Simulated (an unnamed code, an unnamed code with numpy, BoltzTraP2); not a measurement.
# CaS (Oldhamite): deformation potentials from strained cells

Wanted: volume and shear deformation potentials of CaS (Oldhamite), with elastic constants from the same runs.

Main program and level: unnamed code; DFT PBE, scalar-relativistic, plane waves, PAW.

Most raw output is cut from this account.

The database entry behind the starting cell differs from later determinations by our own check (0.1 to 0.3 % short, probably kX units), so it need not match the best structure at ambient conditions.

### 1. The structure

The structure is cubic, space group Fm-3m (No. 225). The conventional cell has a = 5.686 Å, b = 5.686 Å, c = 5.686 Å, α = 90.00°, β = 90.00°, γ = 90.00°. Nearest to Ca lie 6 S at 2.84 Å. Nearest to S lie 6 Ca at 2.84 Å. Farther neighbours and most contacts between anions are not listed.

### 2. Run at the given cell

The cell keeps its given size, so that the results do not carry the functional's error in volume. Symmetry or small forces leave the ions in place.

Input file input.yaml:

```yaml
crystal:
  lattice:
    - [0.0, 2.843, 2.843]
    - [2.843, 0.0, 2.843]
    - [2.843, 2.843, 0.0]
  atoms:
    - { symbol: Ca, position: [0.0, 0.0, 0.0] }
    - { symbol: S, position: [0.5, 0.5, 0.5] }
kpoints:
  mp_grid: { grid: [8, 8, 8] }
hamiltonian:
  xc: pbe
scf:
  occupations: { method: gaussian, width: 0.02 }
output:
  forces: true
  stress: true
  eigenvalues: true
  populations: true
  write_density: true
  write_potential: true
  elf: true
  volumetric_format: npy
```

Started as:

```sh
$ dft run input.yaml --threads 2 --pin off --max-ram 5120MiB --backend cpu --events-out ev --progress --plain --runs-dir out
```

Run time: 0.81 s. Hardware: 2 threads of Intel Xeon Platinum 8259CL at 2.50GHz (Skylake/Cascade Lake), shared host; peak memory 0.36 GiB; 1.4 s of CPU time.

Numbers from this step:

* free energy: -2723.2605 eV
* pressure: 0.7954 GPa
* energy per atom: -1361.6303 eV
* volume per atom: 22.98 Å³
* VBM k: 0, 0, 0
* CBM k: 0, -0.5, -0.5
* gap on the ground-state mesh: 2.352 eV
* direct gap on the ground-state mesh: 3.161 eV

At this level the gap is 2.35 eV on the k-mesh of the self-consistent run, which can miss the band edges.

### 3. Curvature at the band edges

The curvature is taken from levels at small steps around each extremum, in 13 directions and at two step lengths.

input.yaml, the sections that differ from step 2:

```yaml
scf:
  occupations: { method: gaussian, width: 0.01 }
  n_extra_bands: 8
output:
  eigenvalues: true
  eigenstates:
    kpoints:
      - [0.0, -0.5, -0.5]
      - [0.0, -0.49638018, -0.49638018]
      - [0.00361982, -0.5, -0.49638018]
      - [0.00361982, -0.49638018, -0.5]
      - [0.002559599, -0.497440401, -0.494880801]
      - [-0.002559599, -0.497440401, -0.5]
      - [0.002559599, -0.494880801, -0.497440401]
      - [-0.002559599, -0.5, -0.497440401]
      [... 98 more points cut here ...]
checkpoint:
  read: start.run
  write: ck
  compress: false
  write_wavefunctions: false
  write_every: 100000
# crystal, kpoints, hamiltonian: as in step 2
```

Wall time 1.7 s (2 threads); peak memory 0.35 GiB; 3.2 s of CPU time.

This step gave:

| Item | Value |
| --- | --- |
| gap | 2.352 eV |
| least direct gap at the extrema | 3.161 eV |

Principal masses from central differences at 0.008 and 0.03 1/Å; none where several bands meet, where no mass tensor could be fitted or where the gap at the point is too small for a parabola. Band extrema:

| band | point | k1 | k2 | k3 | valleys in the zone | degeneracy | E - E_VBM (eV) | direct gap there (eV) | m1 (m_e) | m2 (m_e) | m3 (m_e) | DOS mass of one valley (m_e) | conductivity mass (m_e) | non-parabolicity (1/eV) |
| --- | --- | --- | --- | --- | --- | --- | --- | --- | --- | --- | --- | --- | --- | --- |
| conduction | X | 0 | -0.5 | -0.5 | 3 | 1 | 2.352 | 3.161 | 0.31 | 0.31 | 1.42 | 0.516 | 0.42 | - |
| valence | Γ | 0 | 0 | 0 | 1 | 3 | 0 | 4.163 | - | - | - | - | - | - |

The refined gap is 2.352 eV, within a few meV of the value on the ground-state mesh. The valence top is threefold here, which spin–orbit coupling would split.

### 4. Strained cell: uniform, +0.5 %

Uniform scaling of the cell gives the volume potentials and the stiffness against it.

The cell differs from the one that the last finished run ended in (a 4.021 → 4.041 Å, b 4.021 → 4.041 Å, c 4.021 → 4.041 Å).

Input file input.yaml:

```yaml
crystal:
  lattice:
    - [0.0, 2.857215, 2.857215]
    - [2.857215, 0.0, 2.857215]
    - [2.857215, 2.857215, 0.0]
  atoms:
    - { symbol: Ca, position: [0.0, 0.0, 0.0] }
    - { symbol: S, position: [0.5, 0.5, 0.5] }
kpoints:
  mp_grid: { grid: [6, 6, 6] }
hamiltonian:
  xc: pbe
scf:
  occupations: { method: gaussian, width: 0.01 }
  n_extra_bands: 8
output:
  forces: true
  stress: true
  eigenvalues: true
  eigenstates:
    kpoints: [[0.0, 0.5, 0.5], [0.5, 0.0, 0.5], [0.5, 0.5, 0.0], [0.0, 0.0, 0.0]]
  write_potential: true
  volumetric_format: npy
```

Elapsed: 0.76 s, on 2 threads; peak memory 0.38 GiB.

From the run's Fermi level; bands 1 to 8 are filled. Levels at the listed points:

| k1 | k2 | k3 | band 6 (eV) | band 7 (eV) | band 8 (eV) | band 9 (eV) | band 10 (eV) | band 11 (eV) |
| --- | --- | --- | --- | --- | --- | --- | --- | --- |
| 0 | 0.5 | 0.5 | -3.447 | -1.991 | -1.991 | 1.192 | 4.382 | 4.776 |
| 0.5 | 0 | 0.5 | -3.447 | -1.991 | -1.991 | 1.192 | 4.382 | 4.776 |
| 0.5 | 0.5 | 0 | -3.447 | -1.991 | -1.991 | 1.192 | 4.382 | 4.776 |
| 0 | 0 | 0 | -1.192 | -1.192 | -1.192 | 2.898 | 2.972 | 2.972 |

The pressure is -0.07 GPa.

The run ends at a pressure of -0.07 GPa.

### 5. Strained cell: uniform, -0.5 %

The opposite sign, so that central differences cancel the even orders.

The cell differs from the one that the last finished run ended in (a 4.041 → 4.001 Å, b 4.041 → 4.001 Å, c 4.041 → 4.001 Å).

Edit input.yaml of step 4 so:

```diff
@@ -2,5 +2,5 @@
   lattice:
-    - [0.0, 2.857215, 2.857215]
-    - [2.857215, 0.0, 2.857215]
-    - [2.857215, 2.857215, 0.0]
+    - [0.0, 2.828785, 2.828785]
+    - [2.828785, 0.0, 2.828785]
+    - [2.828785, 2.828785, 0.0]
   atoms:
```

Run time: 0.75 s. Hardware: 2 threads; peak memory 0.38 GiB; 1.3 s of CPU time.

From the run's Fermi level; bands 1 to 8 are filled. Levels at the listed points:

| k1 | k2 | k3 | band 6 (eV) | band 7 (eV) | band 8 (eV) | band 9 (eV) | band 10 (eV) | band 11 (eV) |
| --- | --- | --- | --- | --- | --- | --- | --- | --- |
| 0 | 0.5 | 0.5 | -3.474 | -1.978 | -1.978 | 1.158 | 4.473 | 4.96 |
| 0.5 | 0 | 0.5 | -3.474 | -1.978 | -1.978 | 1.158 | 4.473 | 4.96 |
| 0.5 | 0.5 | 0 | -3.474 | -1.978 | -1.978 | 1.158 | 4.473 | 4.96 |
| 0 | 0 | 0 | -1.158 | -1.158 | -1.158 | 3.002 | 3.002 | 3.002 |

The pressure is 1.74 GPa.

The run ends at a pressure of 1.74 GPa.

### 6. Strained cell: along z, +0.5 %

A stretch along z lowers the symmetry: it can split degenerate edges and shift valleys on the z axis against those on x and y.

The cell differs from the one that the last finished run ended in (a 4.001 → 4.031 Å, b 4.001 → 4.031 Å, c 4.001 → 4.021 Å).

Edit input.yaml of step 5 so:

```diff
@@ -2,5 +2,5 @@
   lattice:
-    - [0.0, 2.828785, 2.828785]
-    - [2.828785, 0.0, 2.828785]
-    - [2.828785, 2.828785, 0.0]
+    - [0.0, 2.843, 2.857215]
+    - [2.843, 0.0, 2.857215]
+    - [2.843, 2.843, 0.0]
   atoms:
```

The job ended after 1 s (2 threads; peak memory 0.38 GiB).

From the run's Fermi level; bands 1 to 8 are filled. Levels at the listed points:

| k1 | k2 | k3 | band 6 (eV) | band 7 (eV) | band 8 (eV) | band 9 (eV) | band 10 (eV) | band 11 (eV) |
| --- | --- | --- | --- | --- | --- | --- | --- | --- |
| 0 | 0.5 | 0.5 | -3.451 | -1.997 | -1.989 | 1.18 | 4.416 | 4.835 |
| 0.5 | 0 | 0.5 | -3.451 | -1.997 | -1.989 | 1.18 | 4.416 | 4.835 |
| 0.5 | 0.5 | 0 | -3.467 | -1.976 | -1.976 | 1.183 | 4.403 | 4.843 |
| 0 | 0 | 0 | -1.184 | -1.18 | -1.18 | 2.959 | 2.969 | 2.994 |

The run ends at a pressure of 0.51 GPa.

### 7. Strained cell: along z, -0.5 %

The cell differs from the one that the last finished run ended in (a 4.031 → 4.011 Å, b 4.031 → 4.011 Å, γ 59.8 → 60.2°).

Edit input.yaml of step 6 so:

```diff
@@ -2,4 +2,4 @@
   lattice:
-    - [0.0, 2.843, 2.857215]
-    - [2.843, 0.0, 2.857215]
+    - [0.0, 2.843, 2.828785]
+    - [2.843, 0.0, 2.828785]
     - [2.843, 2.843, 0.0]
```

Run time: 1 s. Hardware: 2 threads; peak memory 0.38 GiB.

From the run's Fermi level; bands 1 to 8 are filled. Levels at the listed points:

| k1 | k2 | k3 | band 6 (eV) | band 7 (eV) | band 8 (eV) | band 9 (eV) | band 10 (eV) | band 11 (eV) |
| --- | --- | --- | --- | --- | --- | --- | --- | --- |
| 0 | 0.5 | 0.5 | -3.472 | -1.981 | -1.974 | 1.17 | 4.437 | 4.902 |
| 0.5 | 0 | 0.5 | -3.472 | -1.981 | -1.974 | 1.17 | 4.437 | 4.902 |
| 0.5 | 0.5 | 0 | -3.454 | -1.994 | -1.994 | 1.167 | 4.452 | 4.892 |
| 0 | 0 | 0 | -1.171 | -1.171 | -1.167 | 2.98 | 2.98 | 3.016 |

The run ends at a pressure of 1.11 GPa.

### 8. Strained cell: shear along [111], +0.5 %

A shear along [111] gives the trigonal potential and C44.

The cell differs from the one that the last finished run ended in (a 4.011 → 4.041 Å, b 4.011 → 4.041 Å, c 4.021 → 4.041 Å, α 59.9 → 59.3°, β 59.9 → 59.3°, γ 60.2 → 59.3°).

Edit input.yaml of step 7 so:

```diff
@@ -2,5 +2,5 @@
   lattice:
-    - [0.0, 2.843, 2.828785]
-    - [2.843, 0.0, 2.828785]
-    - [2.843, 2.843, 0.0]
+    - [0.02843, 2.857215, 2.857215]
+    - [2.857215, 0.02843, 2.857215]
+    - [2.857215, 2.857215, 0.02843]
   atoms:
```

It took 1.1 s on 2 threads; peak memory 0.38 GiB.

From the run's Fermi level; bands 1 to 8 are filled. Levels at the listed points:

| k1 | k2 | k3 | band 6 (eV) | band 7 (eV) | band 8 (eV) | band 9 (eV) | band 10 (eV) | band 11 (eV) |
| --- | --- | --- | --- | --- | --- | --- | --- | --- |
| 0 | 0.5 | 0.5 | -3.474 | -2.034 | -1.961 | 1.162 | 4.413 | 4.848 |
| 0.5 | 0 | 0.5 | -3.474 | -2.034 | -1.961 | 1.162 | 4.413 | 4.848 |
| 0.5 | 0.5 | 0 | -3.474 | -2.034 | -1.961 | 1.162 | 4.413 | 4.848 |
| 0 | 0 | 0 | -1.24 | -1.162 | -1.162 | 2.857 | 3.012 | 3.012 |

The run ends at a pressure of 0.80 GPa.

### 9. Strained cell: shear along [111], -0.5 %

The same strain reversed: the difference of the two runs gives the linear term.

The cell differs from the one that the last finished run ended in (a 4.041 → 4.001 Å, b 4.041 → 4.001 Å, c 4.041 → 4.001 Å, α 59.3 → 60.7°, β 59.3 → 60.7°, γ 59.3 → 60.7°).

Edit input.yaml of step 8 so:

```diff
@@ -2,5 +2,5 @@
   lattice:
-    - [0.02843, 2.857215, 2.857215]
-    - [2.857215, 0.02843, 2.857215]
-    - [2.857215, 2.857215, 0.02843]
+    - [-0.02843, 2.828785, 2.828785]
+    - [2.828785, -0.02843, 2.828785]
+    - [2.828785, 2.828785, -0.02843]
   atoms:
```

It took 8.7 s on 2 threads; peak memory 0.38 GiB.

From the run's Fermi level; bands 1 to 8 are filled. Levels at the listed points:

| k1 | k2 | k3 | band 6 (eV) | band 7 (eV) | band 8 (eV) | band 9 (eV) | band 10 (eV) | band 11 (eV) |
| --- | --- | --- | --- | --- | --- | --- | --- | --- |
| 0 | 0.5 | 0.5 | -3.486 | -2.047 | -1.972 | 1.15 | 4.401 | 4.836 |
| 0.5 | 0 | 0.5 | -3.486 | -2.047 | -1.972 | 1.15 | 4.401 | 4.836 |
| 0.5 | 0.5 | 0 | -3.486 | -2.047 | -1.972 | 1.15 | 4.401 | 4.836 |
| 0 | 0 | 0 | -1.226 | -1.226 | -1.15 | 2.921 | 2.921 | 2.934 |

The run ends at a pressure of 0.80 GPa.

### 10. Deformation potentials

Levels of different cells share no zero. Differences between bands need none; single edges are taken against the potential at the nuclei and a deep semicore band.

This step: DFT PBE, scalar-relativistic, plane waves, PAW (unnamed code with numpy post-processing).

Numbers from this step:

- bulk modulus: 60.3 GPa
- conduction volume potential: 5.814 eV, from the deepest semicore band
- valence volume potential: 3.546 eV, from the deepest semicore band
- C11: 131.3 GPa
- C12: 24.8 GPa
- C44: 33.8 GPa
- shear deformation potential b: -0.252 eV (Bir-Pikus, valence band at Γ)
- shear deformation potential d: -2.972 eV (Bir-Pikus, valence band at Γ)
- Ξu of the X valleys: 0.549 eV, Herring-Vogt Xi_u of that conduction valley
- volume deformation potential of the gap: 2.268 eV, dE_gap/dlnV
- pressure coefficient of the gap: -37.6 meV/GPa

Central differences at +-0.005; hydro per unit volume strain; trig: xy = yz = xz; mean over a degenerate set; potential at the nuclei: smooth potential under a Gaussian of 0.2 Å, mean over atoms; neither reference gives absolute potentials. Deformation, by row:

| strain | band | point | kx (Å⁻¹) | ky (Å⁻¹) | kz (Å⁻¹) | dE/d(strain), from the electrostatic potential at the nuclei (eV) | the same from the deepest semicore band (eV) | lowest branch less the mean (eV) | highest branch less the mean (eV) |
| --- | --- | --- | --- | --- | --- | --- | --- | --- | --- |
| hydro | conduction | X | -1.105 | 0 | 0 | 4.16 | 5.814 | - | - |
| hydro | valence | Γ | 0 | 0 | 0 | 1.892 | 3.546 | 0 | 0 |
| zz | conduction | X | -1.105 | 0 | 0 | 3.986 | 5.625 | - | - |
| zz | conduction | X | 0 | 0 | -1.105 | 4.534 | 6.174 | - | - |
| zz | valence | Γ | 0 | 0 | 0 | 1.888 | 3.528 | -0.504 | 0.252 |
| trig | conduction | X | -1.105 | 0 | 0 | -0.005 | -0.002 | - | - |
| trig | valence | Γ | 0 | 0 | 0 | 0.001 | 0.005 | -10.3 | 5.148 |

One per cent more volume, by uniform scaling, moves the gap of 2.35 eV by +23 meV.

### 11. Results

```json
{"bulk modulus": "60.3 GPa", "conduction volume potential": "5.814 eV, from the deepest semicore band", "valence volume potential": "3.546 eV, from the deepest semicore band", "C11": "131.3 GPa", "C12": "24.8 GPa", "C44": "33.8 GPa", "shear deformation potential b": "-0.252 eV (Bir-Pikus, valence band at Γ)", "shear deformation potential d": "-2.972 eV (Bir-Pikus, valence band at Γ)", "Ξu of the X valleys": "0.549 eV, Herring-Vogt Xi_u of that conduction valley", "volume deformation potential of the gap": "2.268 eV, dE_gap/dlnV", "pressure coefficient of the gap": "-37.6 meV/GPa"}
```

In words: The gap changes by 2.27 eV per unit of uniform volume strain, and by -38 meV per GPa of hydrostatic pressure. Uniform shrinking of the cell narrows the gap. Differences between bands need no reference. Shifts of a single edge depend on the reference, and neither one used here is absolute. Without spin–orbit coupling the valence top is threefold; the coupling would split off one band and change the heavy-hole masses.

[Launcher and loader lines and one remark on files are left out of these logs.]

[Logs are printed without paths, hosts, clocks, repeated set-up lines and the standing remarks that a program may print on its own settings, such as how far it seeks lower states.]

[Hosts, paths, dates, database ids (printed as entryN), source tags and the programs' standing remarks are cut or masked in the printed files.]
